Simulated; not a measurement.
# Charge state −1 of Br_i (6-fold void) in SrBr2 (Pnma)

Wanted: the geometry of Br_i (6-fold void) at charge −1 in SrBr2 (Pnma), and the states that it brings. We take a cell of 72 host atoms with 1 Br put in.

Main program and level: unnamed code; plane-wave PAW DFT, PBEsol; relaxation and single points of a defect supercell at fixed charge in a uniform background.

**1. The structure**

The cell holds 73 atoms: 24 Sr and 49 Br. Cell: a = 11.228 Å, b = 14.057 Å, c = 15.403 Å, α = 90.0°, β = 90.0°, γ = 90.0°. It derives from SrBr2 (space group Pnma). Nearest the centre at fractional (0.824, 0.750, 0.296): Br73 at 0.00 Å, Br54 at 2.90 Å, Br58 at 2.92 Å, Br34 at 2.92 Å, Sr52 at 2.94 Å, Sr28 at 2.94 Å, Br57 at 3.15 Å, Br35 at 3.32 Å. The cell carries charge −1.

The host's dielectric constants go in as inputs: (3.26, 3.26, 3.29) for the electrons alone, (6.43, 6.55, 6.35) with the ions, from a response run on this crystal (DFPT, PBEsol) at that run's own cell.

The cell's shortest repeat is 11.2 Å.

**2. Relaxation, PBEsol**

Random displacements of about 0.05 Å break the site symmetry at the start, so that the relaxation can reach a distorted minimum if there is one. Forces are taken at one point at (¼, ¼, ¼). The cell holds 1 electron more than the neutral one, with a uniform background that keeps it neutral on the whole.

File qm1.relax/input.yaml:

```yaml
crystal:
  lattice:
    - [11.2283681, 0.0, 0.0]
    - [0.0, 14.05668842, 0.0]
    - [0.0, 0.0, 15.40337918]
  atoms:
    - { symbol: Sr, position: [0.83182333, 0.08333333, 0.06814248] }
    - { symbol: Sr, position: [0.16817667, 0.25, 0.43185752] }
    - { symbol: Sr, position: [0.33182333, 0.08333333, 0.18185752] }
    - { symbol: Sr, position: [0.66817667, 0.25, 0.31814248] }
    - { symbol: Br, position: [0.39045606, 0.25, 0.3088114] }
    - { symbol: Br, position: [0.60954394, 0.08333333, 0.1911886] }
    - { symbol: Br, position: [0.12491414, 0.08333333, 0.3099641] }
    - { symbol: Br, position: [0.10954394, 0.08333333, 0.0588114] }
    - { symbol: Br, position: [0.62491414, 0.08333333, 0.4400359] }
    - { symbol: Br, position: [0.87508586, 0.25, 0.1900359] }
    - { symbol: Br, position: [0.89045606, 0.25, 0.4411886] }
    - { symbol: Br, position: [0.37508586, 0.25, 0.0599641] }
    - { symbol: Sr, position: [0.83182333, 0.08333333, 0.56814248] }
    - { symbol: Sr, position: [0.16817667, 0.25, 0.93185752] }
    - { symbol: Sr, position: [0.33182333, 0.08333333, 0.68185752] }
    - { symbol: Sr, position: [0.66817667, 0.25, 0.81814248] }
    - { symbol: Br, position: [0.39045606, 0.25, 0.8088114] }
    - { symbol: Br, position: [0.60954394, 0.08333333, 0.6911886] }
    - { symbol: Br, position: [0.12491414, 0.08333333, 0.8099641] }
    - { symbol: Br, position: [0.10954394, 0.08333333, 0.5588114] }
    - { symbol: Br, position: [0.62491414, 0.08333333, 0.9400359] }
    - { symbol: Br, position: [0.87508586, 0.25, 0.6900359] }
    - { symbol: Br, position: [0.89045606, 0.25, 0.9411886] }
    - { symbol: Br, position: [0.37508586, 0.25, 0.5599641] }
    - { symbol: Sr, position: [0.83182333, 0.41666667, 0.06814248] }
    - { symbol: Sr, position: [0.16817667, 0.58333333, 0.43185752] }
    - { symbol: Sr, position: [0.33182333, 0.41666667, 0.18185752] }
    - { symbol: Sr, position: [0.66817667, 0.58333333, 0.31814248] }
    - { symbol: Br, position: [0.39045606, 0.58333333, 0.3088114] }
    - { symbol: Br, position: [0.60954394, 0.41666667, 0.1911886] }
    - { symbol: Br, position: [0.12491414, 0.41666667, 0.3099641] }
    - { symbol: Br, position: [0.10954394, 0.41666667, 0.0588114] }
    - { symbol: Br, position: [0.62491414, 0.41666667, 0.4400359] }
    - { symbol: Br, position: [0.87508586, 0.58333333, 0.1900359] }
    - { symbol: Br, position: [0.89045606, 0.58333333, 0.4411886] }
    - { symbol: Br, position: [0.37508586, 0.58333333, 0.0599641] }
    - { symbol: Sr, position: [0.83182333, 0.41666667, 0.56814248] }
    - { symbol: Sr, position: [0.16817667, 0.58333333, 0.93185752] }
    - { symbol: Sr, position: [0.33182333, 0.41666667, 0.68185752] }
    - { symbol: Sr, position: [0.66817667, 0.58333333, 0.81814248] }
    - { symbol: Br, position: [0.39045606, 0.58333333, 0.8088114] }
    - { symbol: Br, position: [0.60954394, 0.41666667, 0.6911886] }
    - { symbol: Br, position: [0.12491414, 0.41666667, 0.8099641] }
    - { symbol: Br, position: [0.10954394, 0.41666667, 0.5588114] }
    - { symbol: Br, position: [0.62491414, 0.41666667, 0.9400359] }
    - { symbol: Br, position: [0.87508586, 0.58333333, 0.6900359] }
    - { symbol: Br, position: [0.89045606, 0.58333333, 0.9411886] }
    - { symbol: Br, position: [0.37508586, 0.58333333, 0.5599641] }
    - { symbol: Sr, position: [0.83182333, 0.75, 0.06814248] }
    - { symbol: Sr, position: [0.16817667, 0.91666667, 0.43185752] }
    - { symbol: Sr, position: [0.33182333, 0.75, 0.18185752] }
    - { symbol: Sr, position: [0.66817667, 0.91666667, 0.31814248] }
    - { symbol: Br, position: [0.39045606, 0.91666667, 0.3088114] }
    - { symbol: Br, position: [0.60954394, 0.75, 0.1911886] }
    - { symbol: Br, position: [0.12491414, 0.75, 0.3099641] }
    - { symbol: Br, position: [0.10954394, 0.75, 0.0588114] }
    - { symbol: Br, position: [0.62491414, 0.75, 0.4400359] }
    - { symbol: Br, position: [0.87508586, 0.91666667, 0.1900359] }
    - { symbol: Br, position: [0.89045606, 0.91666667, 0.4411886] }
    - { symbol: Br, position: [0.37508586, 0.91666667, 0.0599641] }
    - { symbol: Sr, position: [0.83182333, 0.75, 0.56814248] }
    - { symbol: Sr, position: [0.16817667, 0.91666667, 0.93185752] }
    - { symbol: Sr, position: [0.33182333, 0.75, 0.68185752] }
    - { symbol: Sr, position: [0.66817667, 0.91666667, 0.81814248] }
    - { symbol: Br, position: [0.39045606, 0.91666667, 0.8088114] }
    - { symbol: Br, position: [0.60954394, 0.75, 0.6911886] }
    - { symbol: Br, position: [0.12491414, 0.75, 0.8099641] }
    - { symbol: Br, position: [0.10954394, 0.75, 0.5588114] }
    - { symbol: Br, position: [0.62491414, 0.75, 0.9400359] }
    - { symbol: Br, position: [0.87508586, 0.91666667, 0.6900359] }
    - { symbol: Br, position: [0.89045606, 0.91666667, 0.9411886] }
    - { symbol: Br, position: [0.37508586, 0.91666667, 0.5599641] }
    - { symbol: Br, position: [0.824038, 0.75, 0.29641] }
  host:
    repeats: [1, 3, 2]
    atoms:
      - { symbol: Sr, position: [0.83182333, 0.25, 0.13628497] }
      - { symbol: Sr, position: [0.16817667, 0.75, 0.86371503] }
      # ... 10 more atoms of the perfect host
total_charge: -1
basis:
  ecutwfc: 420
  xc_grid: 2
hamiltonian:
  xc: pbesol
  pseudopotentials: { kind: paw, paw: { folder: soft_1 }, xc_functional: pbe }
kpoints:
  mp_grid: { grid: [1, 1, 1], shift: [0.25, 0.25, 0.25] }
scf:
  occupations: { method: fixed }
  max_iter: 80
output:
  forces: true
  charged_corrections:
    epsilon: [3.26, 3.26, 3.29]
    static_epsilon: [6.43, 6.55, 6.35]
    defect_position: [0.824038, 0.75, 0.29641]
relax:
  f_tol: 0.02
  max_steps: 80
  random_displacement: { amplitude: 0.05, seed: 942 }
checkpoint:
  write: "../qm1.relax.run"
  compress: false
  write_wavefunctions: true
  write_every: 100000
```

The run is started by

```console
> dft run input.yaml --threads 8 --pin off --max-ram 15073MiB --backend cpu --events-out ev --progress --plain --runs-dir out
```

Numbers of over 12 decimals in the logs are rounded to 6 here.

Output:

```text
[... repeated set-up lines and file paths are left out, and long positions are rounded to six places ...]
Engine: dft, aarch64-unknown-linux-gnu
Pseudopotentials: kind: paw
Pseudopotential: Sr, paw, valence charge 10, recommended cutoff 420 eV (normal), soft_1/Sr.paw
Pseudopotential: Br, paw, valence charge 7, recommended cutoff 420 eV (normal), soft_1/Br.paw
Functional definition: PBEsol
  exchange = pbesol_x
  correlation = pbesol_c
Crystal: 73 atoms, lattice volume = 2431.172 Å³
Basis set: ecut = 420 eV, 47533 PW (Γ), exchange–correlation on 160×192×216 points (8 copies of the dense FFT grid, shifted against one another)
Bands: 365, of which v1, the nominal top of the filled ones, is band 292 counted from 1 (291 counted from 0)
Symmetry: 1 space group operations
k-points: 1
Non-local potential: Sr, projectors of the file, l = 0: 3, l = 1: 2, l = 2: 2
Non-local potential: Br, projectors of the file, l = 0: 2, l = 1: 2, l = 2: 2
PAW form: soft (Blöchl's): semilocal exchange-correlation on the pseudo side does not see the compensation charge
PAW frozen core: Sr, regenerated for the run's functional, and the local potential with it (the file was generated under x = pbe(κ = 0.804, μ = 0.219515), c = pbe(β = 0.066725))
PAW frozen core: Br, regenerated for the run's functional, and the local potential with it (the file was generated under x = pbe(κ = 0.804, μ = 0.219515), c = pbe(β = 0.066725))
PAW one-centre angular grid: Sr, 110 points (default); XC on 64 Gauss nodes
PAW one-centre angular grid: Br, 110 points (default); XC on 64 Gauss nodes
Initial density: superposition of atomic densities (chi_scale 0.1, normalization cell, long waves kept (reshape's long-wave potential 0.21 eV rms))
Initial wavefunctions: pseudopotential atomic-orbital guess
Functional: x = pbesol(κ = 0.804, μ = 0.123457), c = pbesol(β = 0.046)
SCF iter   1: F=—  HF=-218081.777200 eV  |F-HF|=—  |Δ(HF+E_count)|=         —  Δρ=3.80e-2  dr2=9.12e1  ethr=3.10e-3  ⟨swp⟩=9.0  Hψ=1461  notcnv=0  defer=73
preconditioner: auto → Resta (q_TF=auto, 2.151 Å⁻¹)  ε∞=5.0  [insulator: Δε(μ)=1.595 eV  Ē_g=6.464 eV  n_scr=408 (ndim 8)  ℏωp=13.0 eV  f_vac=0.012  ε∞_Penn≈5.0]
SCF iter   2: F=—  HF=-218055.664553 eV  |F-HF|=—  |Δ(HF+E_count)|=    2.61e1  Δρ=1.61e-2  dr2=1.90e1  ethr=3.10e-3  ⟨swp⟩=5.0  Hψ=696  notcnv=0  defer=68
SCF iter   3: F=—  HF=-218048.964035 eV  |F-HF|=—  |Δ(HF+E_count)|=    6.70e0  Δρ=5.17e-3  dr2=1.40e0  ethr=3.10e-3  ⟨swp⟩=5.0  Hψ=595  notcnv=0  defer=67
SCF iter   4: F=—  HF=-218048.898243 eV  |F-HF|=—  |Δ(HF+E_count)|=   6.58e-2  Δρ=1.53e-3  dr2=1.13e-1  ethr=2.39e-4  ⟨swp⟩=5.0  Hψ=1034  notcnv=0  defer=71
SCF iter   5: F=—  HF=-218048.933924 eV  |F-HF|=—  |Δ(HF+E_count)|=   3.57e-2  Δρ=4.66e-4  dr2=1.18e-2  ethr=1.94e-5  ⟨swp⟩=4.0  Hψ=461  notcnv=0  defer=71
SCF iter   6: F=—  HF=-218048.956529 eV  |F-HF|=—  |Δ(HF+E_count)|=   2.26e-2  Δρ=1.44e-4  dr2=1.04e-3  ethr=2.02e-6  ⟨swp⟩=5.0  Hψ=481  notcnv=0  defer=71
SCF iter   7: F=—  HF=-218048.959245 eV  |F-HF|=—  |Δ(HF+E_count)|=   2.72e-3  Δρ=4.13e-5  dr2=8.51e-5  ethr=1.77e-7  ⟨swp⟩=2.0  Hψ=515  notcnv=0  defer=71
SCF iter   8: F=—  HF=-218048.959526 eV  |F-HF|=—  |Δ(HF+E_count)|=   2.81e-4  Δρ=1.16e-5  dr2=5.20e-6  ethr=1.71e-9  ⟨swp⟩=6.0  Hψ=1397  notcnv=0
SCF iter   9: F=-218048.959540 eV  HF=-218048.959540 eV  |F-HF|=2.58e-7  |Δ(HF+E_count)|=   1.35e-5  Δρ=3.04e-6  dr2=3.03e-7  ethr=8.91e-10  ⟨swp⟩=2.0  Hψ=1225  notcnv=0
SCF 1 converged in 9 iterations: F = -218048.959540 eV  dr2 = 3.03e-7
  greatest PAW one-centre occupation: 0.986 electrons in one spin orbital (limit 2), on the Sr atom at site 0 (counted from 0), in its partial waves of l = 0
relax step   1: F+E_penalty+E_count = -218048.95953979 eV  Δ(F+E_penalty+E_count) = +0.000e0 eV  max|allowed force component| = 1.683e0 eV/Å  Δτ_max = 0.0000 Å  (9 SCF iters, dr2 threshold 1.00e-5 eV, accepted)
[... the SCF cycles and remarks between the steps are left out from here to the last step ...]
relax step   2: F+E_penalty+E_count = -218050.27843755 eV  Δ(F+E_penalty+E_count) = -1.319e0 eV  max|allowed force component| = 5.092e-1 eV/Å  Δτ_max = 0.1949 Å  (4 SCF iters, dr2 threshold 1.00e-4 eV, accepted)
relax step   3: F+E_penalty+E_count = -218050.73436322 eV  Δ(F+E_penalty+E_count) = -4.559e-1 eV  max|allowed force component| = 2.325e-1 eV/Å  Δτ_max = 0.1762 Å  (6 SCF iters, dr2 threshold 1.62e-5 eV, accepted)
relax step   4: F+E_penalty+E_count = -218050.79079564 eV  Δ(F+E_penalty+E_count) = -5.643e-2 eV  max|allowed force component| = 6.368e-2 eV/Å  Δτ_max = 0.1531 Å  (6 SCF iters, dr2 threshold 4.95e-6 eV, accepted)
SCF iter   1: F=—  HF=-218050.796366 eV  |F-HF|=—  |Δ(HF+E_count)|=         —  Δρ=5.09e-4  dr2=1.08e-2  ethr=2.39e-5  ⟨swp⟩=7.0  Hψ=889  notcnv=0  defer=71
SCF iter   2: F=—  HF=-218050.793330 eV  |F-HF|=—  |Δ(HF+E_count)|=   3.04e-3  Δρ=2.29e-4  dr2=1.51e-3  ethr=1.85e-6  ⟨swp⟩=2.0  Hψ=656  notcnv=0  defer=71
SCF iter   3: F=—  HF=-218050.792979 eV  |F-HF|=—  |Δ(HF+E_count)|=   3.51e-4  Δρ=5.50e-5  dr2=5.32e-5  ethr=2.59e-7  ⟨swp⟩=2.0  Hψ=566  notcnv=0  defer=71
SCF iter   4: F=—  HF=-218050.793382 eV  |F-HF|=—  |Δ(HF+E_count)|=   4.03e-4  Δρ=8.20e-6  dr2=2.74e-6  ethr=9.12e-9  ⟨swp⟩=2.0  Hψ=586  notcnv=0  defer=70
SCF iter   5: F=—  HF=-218050.793383 eV  |F-HF|=—  |Δ(HF+E_count)|=   1.22e-6  Δρ=2.61e-6  dr2=2.55e-7  ethr=4.70e-10  ⟨swp⟩=3.0  Hψ=529  notcnv=0  defer=70
SCF iter   6: F=-218050.793384 eV  HF=-218050.793384 eV  |F-HF|=1.87e-8  |Δ(HF+E_count)|=   4.66e-7  Δρ=9.03e-7  dr2=3.76e-8  ethr=1.71e-11  ⟨swp⟩=5.0  Hψ=1248  notcnv=0
SCF 5 converged in 6 iterations: F = -218050.793384 eV  dr2 = 3.76e-8
relax step   5: F+E_penalty+E_count = -218050.79338368 eV  Δ(F+E_penalty+E_count) = -2.588e-3 eV  max|allowed force component| = 1.789e-2 eV/Å  Δτ_max = 0.0267 Å  (6 SCF iters, accepted)
NSCF: frozen V_eff on 1 k-points
the band table was solved once a step of the walk had ended and its energy, with any forces and stress, was formed, with the checks that follow a solve (1949 applications of the Hamiltonian). They found nothing against the state; [...]
SCF converged after 6 iterations
Free energy (F): -218050.793384 eV
Harris-Foulkes:  -218050.793384 eV  (|F-HF|=1.87e-8)
Internal energy: -218050.793384 eV  (E = F + TS)
E sigma→0 (E₀):  -218050.793384 eV
Fermi energy:    3.592099 eV
--- Per-component energies (eV) ---
  E_band       = -3673.491450
  E_kinetic    = 12089.199134
  E_local      = -28729.287812  (includes V_loc(G=0)·N_el)
  E_nonlocal   = 8169.506056
  E_hartree    = 7611.900361
  E_xc         = -13763.090416
  E_vxc        = -9125.927727  (∫ρ·V_xc dr)
  E_paw        = -174541.463562  (= ΣΔE_a)
  E_vpaw       = -1300.780852  (= ΣTr[D̂ρ^β])
  E_aug_tail   = -0.000402  (compensation charges beyond the density's cutoff)
  E_ewald      = -28895.302369
  E_core_change = 7.745625  (= ΣΔE_core)
  E_smearing   = -0.000000  (= −TS)
  E_closure    = 0.000000  (closes the sum)
  E_deformation_potential = -10.900556  (in the stress; not in F)
  Σ components = -218050.793384   (vs F -218050.793384, Δ=0.00e0)
--- Forces (eV/Å), atoms counted from 1 ---
  atom   1  Sr     0.00191758    -0.00640820     0.00740434
  atom   2  Sr    -0.00198918    -0.00056157    -0.01072420
  [... 25 atoms left out ...]
  atom  28  Sr    -0.00189948     0.00464901    -0.00331887
  [... 5 atoms left out ...]
  atom  34  Br    -0.00055945     0.00170211    -0.00154250
  atom  35  Br    -0.00032988     0.00576261     0.00513991
  [... 16 atoms left out ...]
  atom  52  Sr    -0.00142039    -0.00362916    -0.00352208
  [... 1 atom left out ...]
  atom  54  Br     0.00103762    -0.00039680    -0.00274495
  atom  55  Br     0.00188081    -0.00070862     0.00427616
  [... 1 atom left out ...]
  atom  57  Br     0.00644712    -0.00010152     0.00482793
  atom  58  Br    -0.00025198    -0.00285472    -0.00157906
  atom  59  Br    -0.00062507    -0.00610164     0.00522472
  [... 13 atoms left out ...]
  atom  73  Br     0.00897199    -0.00025115     0.00221344
  max |Σ_I F_I| component: 6.65e-5 eV/Å
--- Charged-cell corrections in eV (Makov–Payne, q = -1.000 e, ε = [6.430, 6.550, 6.350]) ---
  F (periodic)     = -218050.793384  (uncorrected; the corrections below are reported, never added to it)
  E_corr1          = +0.229233  (monopole, q²α_M/2ε̄L, of the cell on which ε is isotropic)
  F Makov-Payne    = -218050.564150  (F + E_corr1; no measured alignment; for a localised charge, not one spread in a band: unchecked)
  no potential alignment in this run, which stands beside a crystal: run the host's input off dft write-host-input, and read the two finished runs by dft place-levels (neither reads a slab, a wire or a sheet, whose cell leaves a vacuum)
--- Band table (eV) ---
  k-point 0: bands = ["-30.3108", "-30.3074", "-30.2992", "-30.2980", [... 357 left out ...] "9.6233", "9.6338", "9.6423", "9.6646"]
--- Relaxed structure (5 steps of the walk, 5 accepted, 0 SCFs on fresh bases) ---
  F+E_penalty+E_count = -218050.79338368 eV   max|allowed force component| = 1.789e-2 eV/Å
  atoms:
    - { symbol: Sr, position: [0.824806, 0.091107, 0.059427] }
    - { symbol: Sr, position: [0.170433, 0.250423, 0.433028] }
    [... 25 atoms left out ...]
    - { symbol: Sr, position: [0.675485, 0.591266, 0.316208] }
    [... 5 atoms left out ...]
    - { symbol: Br, position: [0.880622, 0.556984, 0.183438] }
    - { symbol: Br, position: [0.895706, 0.573068, 0.447781] }
    [... 16 atoms left out ...]
    - { symbol: Sr, position: [0.675392, 0.909560, 0.316212] }
    [... 1 atom left out ...]
    - { symbol: Br, position: [0.592394, 0.750451, 0.181119] }
    - { symbol: Br, position: [0.145784, 0.750423, 0.317910] }
    [... 1 atom left out ...]
    - { symbol: Br, position: [0.605976, 0.750413, 0.448874] }
    - { symbol: Br, position: [0.880551, 0.943932, 0.183451] }
    - { symbol: Br, position: [0.895690, 0.927794, 0.447758] }
    [... 13 atoms left out ...]
    - { symbol: Br, position: [0.847585, 0.750441, 0.299348] }
```

The job ended after 4.1 min (8 threads of Arm Neoverse N1, shared host; peak memory 4.5 GiB).

Relaxation path:

```csv
step,energy less that of the first step (eV),largest force component (eV/Å)
1,0.0000,1.6831
2,-1.3189,0.5092
3,-1.7748,0.2325
4,-1.8313,0.0637
5,-1.8338,0.0179
```

The atoms that moved most (Å, from the sites as typed, ahead of the random displacement, the mean shift of all atoms taken out):

```csv
atom,dx,dy,dz,length
Br58,0.064,0.377,-0.102,0.396
Br34,0.064,-0.377,-0.103,0.396
Sr49,0.064,0.000,0.386,0.391
Br73,0.267,0.000,0.044,0.270
Br55,0.237,0.000,0.121,0.266
Br57,-0.210,0.000,0.135,0.250
Br54,-0.190,0.000,-0.156,0.246
Br35,0.061,-0.151,0.101,0.191
```

The largest force component ends at 0.0179 eV/Å, within the tolerance of 0.02 eV/Å. The energy fell by 1.83 eV, counted from the randomly displaced start.

Neighbours of Br73 at the end:

```csv
atom,distance (Å)
Sr28,2.968
Sr52,2.968
Sr49,3.176
Br34,3.274
Br58,3.274
Br55,3.360
Br54,3.395
Br59,3.425
Br35,3.426
```

(Continued in part 2 of 2.)

[Logs are printed without paths, hosts, clocks, repeated set-up lines and the standing remarks that a program may print on its own settings, such as how far it seeks lower states.]

[Hosts, paths, dates, database ids (printed as entryN), source tags and the programs' standing remarks are cut or masked in the printed files.]

[A defect's name tells the site on which it was built; relaxed atoms can leave that site.]

[For some hosts the program warned that the k-mesh of the response run may be too coarse for force constants and the static dielectric constant; such warnings are not shown here.]
